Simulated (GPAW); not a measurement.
# InTe (Pm-3m): the Te K absorption edge, part 2 of 2

Aim: the near-edge shape at the Te K edge of InTe (Pm-3m), and what the core hole does to it.

GPAW 26.7.0; X-ray absorption from dipole matrix elements to empty bands, plane-wave PAW LDA.

So far. Step 6 (Spectrum with FCH, Te atom 1): Against the first run the r.m.s. difference is 1 %. The highest intensity below 24 eV stays at 23.8 eV. Step 8 (Spectrum with XCH, Te atom 1): Against the first run the r.m.s. difference is 1 %. The highest intensity below 24 eV stays at 23.8 eV.

## (9) Spectrum with XCH, Te atom 1

This attempt departs from the first core-hole run: charge keyword to -2.

Contents of xas.py:

```python
import numpy as np
from ase import Atoms
from ase.parallel import parprint, paropen
from gpaw import GPAW, PW, FermiDirac, Mixer, MixerDif, setup_paths
from gpaw.test import gen
setup_paths.insert(0, '.')
gen('Te', name='fch1s', xcname='LDA', corehole=(1, 0, 1), write_xml=True)
from gpaw.mpi import world
world.barrier()

atoms = Atoms('Te8In8',
    cell=[[7.22, 0, 0],
     [0, 7.22, 0],
     [0, 0, 7.22]],
    scaled_positions=[[0.25, 0.25, 0.25],
     [0.25, 0.25, 0.75],
     [0.25, 0.75, 0.25],
     [0.75, 0.25, 0.25],
     [0.25, 0.75, 0.75],
     [0.75, 0.25, 0.75],
     [0.75, 0.75, 0.25],
     [0.75, 0.75, 0.75],
     [0, 0, 0],
     [0, 0, 0.5],
     [0, 0.5, 0],
     [0.5, 0, 0],
     [0, 0.5, 0.5],
     [0.5, 0, 0.5],
     [0.5, 0.5, 0],
     [0.5, 0.5, 0.5]],
    pbc=True)
atoms.calc = calc = GPAW(legacy_gpaw=True, mode=PW(430), xc='LDA', setups={0: 'fch1s'},
    kpts={'size': (4, 4, 4), 'gamma': True}, occupations=FermiDirac(0.1),
    charge=-2, mixer=Mixer(0.1, 5, 50), maxiter=150,
    convergence={'density': 0.0001}, txt='scf.txt')
energy = atoms.get_potential_energy() + calc.get_reference_energy()
ef = calc.get_fermi_level()
out = dict(energy=energy, fermi=ef, forces=atoms.get_forces().tolist())
parprint(f'all-electron energy {energy:.4f} eV, Fermi level {ef:.4f} eV')
ev = np.array([[calc.get_eigenvalues(k, s) for k in range(len(calc.get_ibz_k_points()))] for s in range(calc.get_number_of_spins())])
out['homo'], out['lumo'], out['counts'] = ev[ev < ef].max(), ev[ev > ef].min(), sorted(set((ev < ef).sum((0, 2)).tolist()))
out['filled'] = (ev[:, 0] < ef).sum(1).tolist()

from ase.units import Ha
from gpaw.xas import dipole_matrix_elements
nb = int(calc.get_number_of_electrons() / 2) + 226
top, nb = nb, nb + 8 + nb // 12
nscf = calc.fixed_density(kpts={'size': (3, 3, 3), 'gamma': True}, nbands=nb,
    convergence={'bands': top, 'eigenstates': 1e-5}, maxiter=60, txt='nscf.txt')
cell = atoms.cell.array
ops = [cell.T @ U.T @ np.linalg.inv(cell.T) for U in nscf.wfs.kd.symmetry.op_scc]
E = np.arange(-6, 34, 0.1)
fwhm = np.interp(E, [4, 25], [9.89, 9.89])
Y, X, zero, highest = 0, 0, 1e9, 1e9
for spin in range(nscf.get_number_of_spins()):
    wfs = nscf.wfs
    A = dipole_matrix_elements(wfs.setups[0])
    eps = np.zeros((wfs.kd.nibzkpts, nb))
    d = np.zeros((3, A.shape[1], wfs.kd.nibzkpts, nb), complex)
    for kpt in wfs.kpt_u:
        if kpt.s == spin and 0 in kpt.P_ani:
            eps[kpt.k] = kpt.eps_n * Ha
            d[:, :, kpt.k] = (kpt.weight * wfs.nspins / 2) ** 0.5 * np.inner(A, kpt.P_ani[0])
    world.sum(eps)
    world.sum(d)
    T = np.einsum('amkn,bmkn->abkn', d, d.conj()).real
    T = sum(np.einsum('ai,ijkn,bj->abkn', R, T, R) for R in ops) / len(ops)
    empty = eps > ef
    zero, highest = min(zero, eps[empty].min()), min(highest, eps[:, top - 1].min())
    lines = [(eps, T, empty)] if spin == 0 else lines + [(eps, T, empty)]
for eps, T, empty in lines:
    f = np.einsum('aakn->akn', T).reshape(3, -1)
    x = eps.ravel() - zero
    w = np.interp(x, E, fwhm) / 2.35482
    g = np.exp(-0.5 * ((E[:, None] - x) / w) ** 2) / (w * (2 * np.pi) ** 0.5)
    Y = Y + (f * empty.ravel()) @ g.T
    X = X + (f * ~empty.ravel()) @ g.T
out.update(E=E.round(2).tolist(), xas=Y.tolist(), xes=X.tolist(), zero=zero, valid=highest - zero, nk=len(eps), nb=nb)
for i in range(0, len(E), 10):
    parprint(f'{E[i]:7.2f}', *(f'{v:10.3e}' for v in Y[:, i]))
import json
with paropen('out.json', 'w') as f:
    json.dump(out, f)
```

The run is started by

```sh
> OMP_NUM_THREADS=1 mpirun -n 4 gpaw python xas.py
```

Wall time 4.1 min (4 MPI ranks of Arm Neoverse V2, shared host); peak memory 0.49 GiB; 16 min of CPU time.

The run finished. A setting was moved off its sound value on purpose, so it serves as a test and not as the result.

The fault put into the input: the charge keyword adds two electrons for one core hole.

This run also has another mesh (3×3×3 against 4×4×4), so the 1 % r.m.s. difference can't be laid on the changed setting alone. The highest intensity below 24 eV stays at 23.8 eV.

```
E (eV)  first run  this run
  -2.0       0.39      0.42
  -0.5       0.55      0.59
   1.0       0.73      0.76
   2.5       0.88      0.90
   4.0       0.98      0.99
   5.5       1.04      1.03
   7.0       1.05      1.04
   8.5       1.04      1.03
  10.0       1.03      1.02
  11.5       1.03      1.02
  13.0       1.03      1.02
  14.5       1.03      1.03
  16.0       1.04      1.04
  17.5       1.06      1.06
  19.0       1.09      1.09
  20.5       1.13      1.13
  22.0       1.16      1.16
  23.5       1.19      1.18
  25.0       1.20      1.19
  26.5       1.18      1.16
  28.0       1.13      1.11
  29.5       1.05      1.02
```

## (10) What the core hole does

Both curves are counted from their own zero, so only the shift of weight within the empty states shows.

```
E (eV)  no hole   XCH
  -2.0     0.53  0.39
  -1.0     0.66  0.50
   0.0     0.78  0.61
   1.0     0.89  0.73
   2.0     0.99  0.83
   3.0     1.06  0.92
   4.0     1.10  0.98
   5.0     1.12  1.02
   6.0     1.11  1.05
   7.0     1.10  1.05
   8.0     1.07  1.05
   9.0     1.04  1.04
  10.0     1.01  1.03
  11.0     0.99  1.03
  12.0     0.97  1.03
  13.0     0.96  1.03
  14.0     0.95  1.03
  15.0     0.94  1.04
  16.0     0.94  1.04
  17.0     0.95  1.06
  18.0     0.95  1.07
  19.0     0.96  1.09
  20.0     0.98  1.11
  21.0     1.00  1.14
  22.0     1.02  1.16
  23.0     1.05  1.18
  24.0     1.06  1.20
  25.0     1.07  1.20
  26.0     1.07  1.19
  27.0     1.06  1.17
  28.0     1.02  1.13
  29.0     0.97  1.08
  30.0     0.91  1.02
```

With each curve scaled to its own mean, the area from −2 to 6 eV with the hole is 6.3 against 7.4, and the centre of weight from −1 to 20 eV moves by +0.6 eV (first and strongest maxima below 20 eV: 5.4 eV (1.12) without the hole, 7.0 eV (1.05) with it): the near-edge weight falls against the higher-lying part.

## (11) What came out

| Quantity | Value |
| --- | --- |
| absorber and edge | Te K, atom 1 of the ground-state input (counted from 1) |
| surroundings | 8 In at 3.13 Å (cubic, site symmetry m-3m) |
| highest intensity below 24 eV | 23.8 eV above the zero, height 1.19 |

What this shows: The Te K edge of atom 1, with 8 In at 3.13 Å (cubic, site symmetry m-3m), has its main maxima at 7.0 eV (1.05) above the zero (Gaussian full width 9.89 eV). With each curve scaled to its own mean, the area from −2 to 6 eV with the hole is 6.3 against 7.4, and the centre of weight from −1 to 20 eV moves by +0.6 eV (first and strongest maxima below 20 eV: 5.4 eV (1.12) without the hole, 7.0 eV (1.05) with it): the near-edge weight falls against the higher-lying part. Changing the core hole to FCH alters the shape by 1 % r.m.s., so the result is insensitive to this choice. Changing the supercell atoms from 16 to 8 alters the shape by 1 % r.m.s., so this setting is converged. The script folds with a Gaussian, whereas the core hole's own line is a Lorentzian, so the onset is too steep and the first peak too high. The primitive cell holds an odd number of electrons, so a spin-paired run has to come out metallic; that is right for a metal, but some such compounds are magnetic or distorted insulators. Lifetime broadening is put in by hand, and intensities beyond about 20 eV depend on it and on the partial waves. The structure is a published determination, not relaxed.

[Logs are printed without paths, hosts, clocks, repeated set-up lines and the standing remarks that a program may print on its own settings, such as how far it seeks lower states.]

[Hosts, paths, dates, database ids (printed as entryN), source tags and the programs' standing remarks are cut or masked in the printed files.]

[Lists of maxima count a maximum above −3 eV only where it reaches 4 % of the highest in the window and stands out from its surroundings by 2 % of it (1.5 % where it reaches 55 %); shoulders and weaker maxima are passed over, and of the rest the first, up to two pre-edge ones and the few strongest are named.]
